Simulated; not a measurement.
# Functionals and the couplings of NbRu (Pm-3m)

Wanted: frequencies and mean-square deformation potentials of NbRu (Pm-3m) by level of theory. The first relaxation steps of the session are not shown, so no cell shown is the starting entry, unless a step says so.

Program: an electronic-structure code. Level of theory: DFT PBEsol, scalar-relativistic, plane waves, PAW, in the first sound run; inputs show where later runs differ. Results are calculated unless marked as measured.

This is a report of a sequence of runs, with most program output left out.

### Step 1. The cell after earlier relaxation steps

The structure is cubic, space group Pm-3m (No. 221). The conventional cell has a = 3.142 Å, b = 3.142 Å, c = 3.142 Å, α = 90.00°, β = 90.00°, γ = 90.00°. Nearest to Nb lie 8 Ru at 2.72 Å. Ru has 8 Nb at 2.72 Å nearest. Farther neighbours are not listed.

Structure file:

```cif
data_structure
_symmetry_space_group_name_H-M 'Pm-3m'
_symmetry_Int_Tables_number 221
_cell_length_a 3.1423
_cell_length_b 3.1423
_cell_length_c 3.1423
_cell_angle_alpha 90.000
_cell_angle_beta 90.000
_cell_angle_gamma 90.000
_cell_volume 31.03
loop_
_atom_site_label
_atom_site_type_symbol
_atom_site_symmetry_multiplicity
_atom_site_Wyckoff_symbol
_atom_site_fract_x
_atom_site_fract_y
_atom_site_fract_z
_atom_site_occupancy
Nb1 Nb 1 a 0.00000 0.00000 0.00000 1
Ru1 Ru 1 b 0.50000 0.50000 0.50000 1
```

### Step 2. Relaxing cell and atoms

Lattice constant and positions set the bands and the force constants, so the cell is relaxed first. Earlier relaxation steps are not shown.

File input.yaml:

```yaml
crystal:
  lattice:
    - [3.1422975648, 0.0, 0.0]
    - [0.0, 3.1422975648, 0.0]
    - [0.0, 0.0, 3.1422975648]
  atoms:
    - { symbol: Nb, position: [0.0, 0.0, 0.0] }
    - { symbol: Ru, position: [0.5, 0.5, 0.5] }
kpoints:
  mp_grid: { grid: [10, 10, 10] }
hamiltonian:
  xc: pbesol
scf:
  occupations: { method: gaussian, width: 0.1 }
output:
  forces: true
  stress: true
  eigenvalues: true
relax:
  adjacent_minimum: "off"
  f_tol: 0.005
  max_steps: 80
  cell: { stress_tol: 0.05 }
```

The run is started by

```bash
$ dft run input.yaml --threads 8 --pin off --max-ram 20480MiB --backend cpu --events-out ev --progress --plain --runs-dir out
```

The job ended after 1.4 s (8 threads of Arm Neoverse V2, shared host; peak memory 0.36 GiB; 7.7 s of CPU time).

Little changed from the start: no atom moved by 0.005 Å and no cell edge by 0.1 %.

Numbers from this step:

```
pressure          : -0.002580 GPa
volume per atom   : 15.48 Å³/atom
metallic on mesh  : yes
gap on the k-mesh : 0 eV
```

The largest force is now zero by symmetry and the largest stress component 0.0026 GPa, small enough for phonons.

### Step 3. Couplings from displaced supercells: Gaussian smearing of 0.3 eV

Displaced supercells give the couplings at their own wavevectors under any functional, without linear response.

File input.yaml:

```yaml
crystal:
  lattice:
    - [3.1398677064, 0.0, 0.0]
    - [0.0, 3.1398677064, 0.0]
    - [0.0, 0.0, 3.1398677064]
  atoms:
    - { symbol: Nb, position: [0.0, 0.0, 0.0] }
    - { symbol: Ru, position: [0.5, 0.5, 0.5] }
kpoints:
  mp_grid: { grid: [8, 8, 8] }
hamiltonian:
  xc: pbesol
scf:
  occupations: { method: gaussian, width: 0.3 }
output:
  eigenvalues: true
phonons:
  method: fd
  supercell: [2, 2, 2]
  temperatures: { t_max: 1000, t_step: 50 }
  qpath:
    path:
      - [[0.0, 0.0, 0.0], [0.0, 0.5, 0.0], [0.5, 0.5, 0.0], [0.0, 0.0, 0.0], [0.5, 0.5, 0.5], [0.0, 0.5, 0.0]]
      - [[0.5, 0.5, 0.5], [0.5, 0.5, 0.0]]
    npoints: 10
  commensurate_couplings: { mesh: [16, 16, 16] }
```

The job ended after 18 s (8 threads; peak memory 2 GiB; 2.1 min of CPU time).

Numbers from this step:

* share of imaginary modes in the plain interpolation between solved wavevectors: 0.2373
* highest frequency, solved or plainly interpolated: 220.4 cm⁻¹

At the supercell's wavevectors; few wavevectors, no converged lambda. Couplings at the supercell's wavevectors:

```tsv
channel	q1	q2	q3	star	mode	omega (meV)	lambda, width 0.196 eV	lambda, width 0.393 eV	<D²> (eV/Å)², width 0.196 eV	<D²> (eV/Å)², width 0.393 eV
1	0	0	0	1	4	16.46	0.1862	0.2397	0.3846	0.7844
1	0	0	0	1	5	16.46	0.1862	0.2397	0.3846	0.7844
1	0	0	0	1	6	16.46	0.1862	0.2397	0.3846	0.7844
1	0	0	0.5	3	1	7.31	3.185	2.393	1.927	1.884
1	0	0	0.5	3	2	7.31	3.185	2.393	1.927	1.884
1	0	0	0.5	3	3	10.9	1.136	1.082	1.529	1.894
1	0	0	0.5	3	4	16.22	0.07258	0.08698	0.1986	0.3098
1	0	0	0.5	3	5	16.22	0.07258	0.08698	0.1986	0.3098
1	0	0	0.5	3	6	22.31	0.6378	0.3983	3.304	2.686
1	0	0.5	0.5	3	1	-10.67	-	-	2.22	1.912
1	0	0.5	0.5	3	2	-10.67	-	-	2.22	1.912
1	0	0.5	0.5	3	3	-3.459	-	-	1.153	1.397
1	0	0.5	0.5	3	4	16.12	0.03557	0.06629	0.09967	0.2385
1	0	0.5	0.5	3	5	27.33	0.06814	0.05378	0.5596	0.567
1	0	0.5	0.5	3	6	27.33	0.06814	0.05378	0.5596	0.567
1	0.5	0.5	0.5	1	1	12.42	1.081	0.9786	2.523	2.382
1	0.5	0.5	0.5	1	2	12.42	1.081	0.9786	2.523	2.382
1	0.5	0.5	0.5	1	3	12.42	1.081	0.9786	2.523	2.382
1	0.5	0.5	0.5	1	4	20.62	0.1781	0.2026	1.054	1.25
1	0.5	0.5	0.5	1	5	20.62	0.1781	0.2026	1.054	1.25
1	0.5	0.5	0.5	1	6	20.62	0.1781	0.2026	1.054	1.25
```

At the supercell's wavevectors; few wavevectors, no converged lambda. The same on a denser k mesh:

```tsv
channel	q1	q2	q3	star	mode	omega (meV)	lambda, width 0.196 eV	lambda, width 0.393 eV	<D²> (eV/Å)², width 0.196 eV	<D²> (eV/Å)², width 0.393 eV
1	0	0	0	1	4	16.46	0.1399	0.2506	0.3188	0.892
1	0	0	0	1	5	16.46	0.1399	0.2506	0.3188	0.892
1	0	0	0	1	6	16.46	0.1399	0.2506	0.3188	0.892
1	0	0	0.5	3	1	7.31	2.77	2.275	1.994	1.988
1	0	0	0.5	3	2	7.31	2.77	2.275	1.994	1.988
1	0	0	0.5	3	3	10.9	1.04	1.013	1.665	1.968
1	0	0	0.5	3	4	16.22	0.06514	0.06896	0.2121	0.2725
1	0	0	0.5	3	5	16.22	0.06514	0.06896	0.2121	0.2725
1	0	0	0.5	3	6	22.31	0.5054	0.3336	3.116	2.496
1	0	0.5	0.5	3	1	-10.67	-	-	2.493	2.19
1	0	0.5	0.5	3	2	-10.67	-	-	2.493	2.19
1	0	0.5	0.5	3	3	-3.459	-	-	0.8733	1.386
1	0	0.5	0.5	3	4	16.12	0.04483	0.08167	0.1392	0.3078
1	0	0.5	0.5	3	5	27.33	0.06571	0.05297	0.5982	0.5851
1	0	0.5	0.5	3	6	27.33	0.06571	0.05297	0.5982	0.5851
1	0.5	0.5	0.5	1	1	12.42	1.006	0.8451	2.335	2.232
1	0.5	0.5	0.5	1	2	12.42	1.006	0.8451	2.335	2.232
1	0.5	0.5	0.5	1	3	12.42	1.006	0.8451	2.335	2.232
1	0.5	0.5	0.5	1	4	20.62	0.2171	0.1875	1.278	1.255
1	0.5	0.5	0.5	1	5	20.62	0.2171	0.1875	1.278	1.255
1	0.5	0.5	0.5	1	6	20.62	0.2171	0.1875	1.278	1.255
```

Among the solved wavevectors the lowest mode, translations apart, is -86.1 cm⁻¹, imaginary.

### Step 4. Couplings at the supercell's wavevectors: r2SCAN at the same cell, Gaussian smearing of 0.3 eV

This step: DFT r2SCAN, scalar-relativistic, plane waves, PAW.

input.yaml, as its differences from that of step 3:

```diff
@@ -11,3 +11,3 @@
 hamiltonian:
-  xc: pbesol
+  xc: r2scan
 scf:
@@ -25,2 +25,2 @@
     npoints: 10
-  commensurate_couplings: { mesh: [16, 16, 16] }
+  commensurate_couplings: {}
```

Elapsed: 34 s, on 8 threads; peak memory 2.9 GiB; 4.2 min of CPU time.

Numbers from this step:

```yaml
share_of_imaginary_modes_in_the_plain_interpolation_between_solved_wavevectors: 0.2484
highest_frequency_solved_or_plainly_interpolated: 227.5 cm⁻¹
```

At the supercell's wavevectors; few wavevectors, no converged lambda. Couplings at the supercell's wavevectors:

```tsv
channel	q1	q2	q3	star	mode	omega (meV)	lambda, width 0.196 eV	lambda, width 0.393 eV	<D²> (eV/Å)², width 0.196 eV	<D²> (eV/Å)², width 0.393 eV
1	0	0	0	1	4	16.99	0.2226	0.2482	0.4768	0.8584
1	0	0	0	1	5	16.99	0.2226	0.2482	0.4768	0.8584
1	0	0	0	1	6	16.99	0.2226	0.2482	0.4768	0.8584
1	0	0	0.5	3	1	4.378	9.637	7.803	2.124	2.254
1	0	0	0.5	3	2	4.378	9.637	7.803	2.124	2.254
1	0	0	0.5	3	3	11.88	1.04	1.006	1.687	2.137
1	0	0	0.5	3	4	16.78	0.08844	0.08421	0.2632	0.3284
1	0	0	0.5	3	5	16.78	0.08844	0.08421	0.2632	0.3284
1	0	0	0.5	3	6	22.4	0.6912	0.4508	3.666	3.133
1	0	0.5	0.5	3	1	-10.03	-	-	2.314	2.096
1	0	0.5	0.5	3	2	-10.03	-	-	2.314	2.096
1	0	0.5	0.5	3	3	-5.076	-	-	1.153	1.557
1	0	0.5	0.5	3	4	16.13	0.1027	0.0787	0.2839	0.2877
1	0	0.5	0.5	3	5	28.21	0.06881	0.05528	0.5932	0.6302
1	0	0.5	0.5	3	6	28.21	0.06881	0.05528	0.5932	0.6302
1	0.5	0.5	0.5	1	1	13.01	1.013	0.9748	2.707	2.647
1	0.5	0.5	0.5	1	2	13.01	1.013	0.9748	2.707	2.647
1	0.5	0.5	0.5	1	3	13.01	1.013	0.9748	2.707	2.647
1	0.5	0.5	0.5	1	4	20.93	0.2007	0.227	1.275	1.466
1	0.5	0.5	0.5	1	5	20.93	0.2007	0.227	1.275	1.466
1	0.5	0.5	0.5	1	6	20.93	0.2007	0.227	1.275	1.466
```

Among the solved wavevectors the lowest mode, translations apart, is -80.9 cm⁻¹, imaginary.

For the highest frequency, solved or plainly interpolated, step 3 gave 220 cm⁻¹; this run, with r2SCAN and cutoff 500 eV, gives 228 cm⁻¹ (+3 %).

### Step 5. Couplings from displaced supercells: HSE06 at the same cell, Gaussian smearing of 0.4 eV

This step: DFT HSE06, scalar-relativistic, plane waves, PAW.

input.yaml, as its differences from that of step 4:

```diff
@@ -9,7 +9,7 @@
 kpoints:
-  mp_grid: { grid: [8, 8, 8] }
+  mp_grid: { grid: [6, 6, 6] }
 hamiltonian:
-  xc: r2scan
+  xc: hse06
 scf:
-  occupations: { method: gaussian, width: 0.3 }
+  occupations: { method: gaussian, width: 0.4 }
 output:
```

Elapsed: 3.3 min, on 8 threads; peak memory 3.5 GiB; 24 min of CPU time.

This step gave:

```yaml
share_of_imaginary_modes_in_the_plain_interpolation_between_solved_wavevectors: 0.332
highest_frequency_solved_or_plainly_interpolated: 222.3 cm⁻¹
```

At the supercell's wavevectors; few wavevectors, no converged lambda. Couplings at the supercell's wavevectors:

```tsv
channel	q1	q2	q3	star	mode	omega (meV)	lambda, width 0.262 eV	lambda, width 0.524 eV	<D²> (eV/Å)², width 0.262 eV	<D²> (eV/Å)², width 0.524 eV	hybrid_lambda_w1	parent_lambda_w1	hybrid_lambda_w2	parent_lambda_w2
1	0	0	0	1	4	20.45	0.00292	0.1337	0.01654	1.087	0.1269	0.07144	0.2655	0.1554
1	0	0	0	1	5	20.45	0.00292	0.1337	0.01654	1.087	0.1269	0.07144	0.2655	0.1554
1	0	0	0	1	6	20.45	0.00292	0.1337	0.01654	1.087	0.1269	0.07144	0.2655	0.1554
1	0	0	0.5	3	1	-5.466	-	-	4.364	4.886	-	-	-	-
1	0	0	0.5	3	2	-5.466	-	-	4.364	4.886	-	-	-	-
1	0	0	0.5	3	3	12.54	0.7812	0.8368	3.048	3.164	1.03	0.6166	0.9697	0.5831
1	0	0	0.5	3	4	17.58	0.002093	0.02899	0.01475	0.198	0.04288	0.0276	0.06784	0.04562
1	0	0	0.5	3	5	17.58	0.002093	0.02899	0.01475	0.198	0.04288	0.0276	0.06784	0.04562
1	0	0	0.5	3	6	21.28	0.5121	0.4503	5.288	4.505	0.6543	0.3203	0.5064	0.2558
1	0	0.5	0.5	3	1	-9.388	-	-	4.162	4.33	-	-	-	-
1	0	0.5	0.5	3	2	-9.388	-	-	4.162	4.33	-	-	-	-
1	0	0.5	0.5	3	3	-4.591	-	-	0.7887	2.568	-	-	-	-
1	0	0.5	0.5	3	4	16.81	0.008421	0.08236	0.04612	0.4879	0.1719	0.1139	0.1781	0.1217
1	0	0.5	0.5	3	5	27.56	0.05996	0.06308	0.8968	1.02	0.08456	0.0416	0.0747	0.04094
1	0	0.5	0.5	3	6	27.56	0.05996	0.06308	0.8968	1.02	0.08456	0.0416	0.0747	0.04094
1	0.5	0.5	0.5	1	1	10.36	1.586	1.838	5.738	5.005	2.022	1.141	1.892	1.098
1	0.5	0.5	0.5	1	2	10.36	1.586	1.838	5.738	5.005	2.022	1.141	1.892	1.098
1	0.5	0.5	0.5	1	3	10.36	1.586	1.838	5.738	5.005	2.022	1.141	1.892	1.098
1	0.5	0.5	0.5	1	4	21.88	0.02355	0.1461	0.3489	1.631	0.1899	0.1091	0.1972	0.111
1	0.5	0.5	0.5	1	5	21.88	0.02355	0.1461	0.3489	1.631	0.1899	0.1091	0.1972	0.111
1	0.5	0.5	0.5	1	6	21.88	0.02355	0.1461	0.3489	1.631	0.1899	0.1091	0.1972	0.111
```

Among the solved wavevectors the lowest mode, translations apart, is -75.7 cm⁻¹, imaginary.

### Step 6. Results

- phonon run of the rows without a label of their own: PBEsol, supercell 2×2×2, k 8×8×8, scattering 16×16×16
- softest mode on the q mesh: -86.1 cm⁻¹ at q = (0.5, 0.5, 0)
- highest frequency, solved or plainly interpolated: 220 cm⁻¹

In words: 

[Logs are printed without paths, hosts, clocks, repeated set-up lines and the standing remarks that a program may print on its own settings, such as how far it seeks lower states.]

[Hosts, paths, dates, database ids (printed as entryN), source tags and the programs' standing remarks are cut or masked in the printed files.]
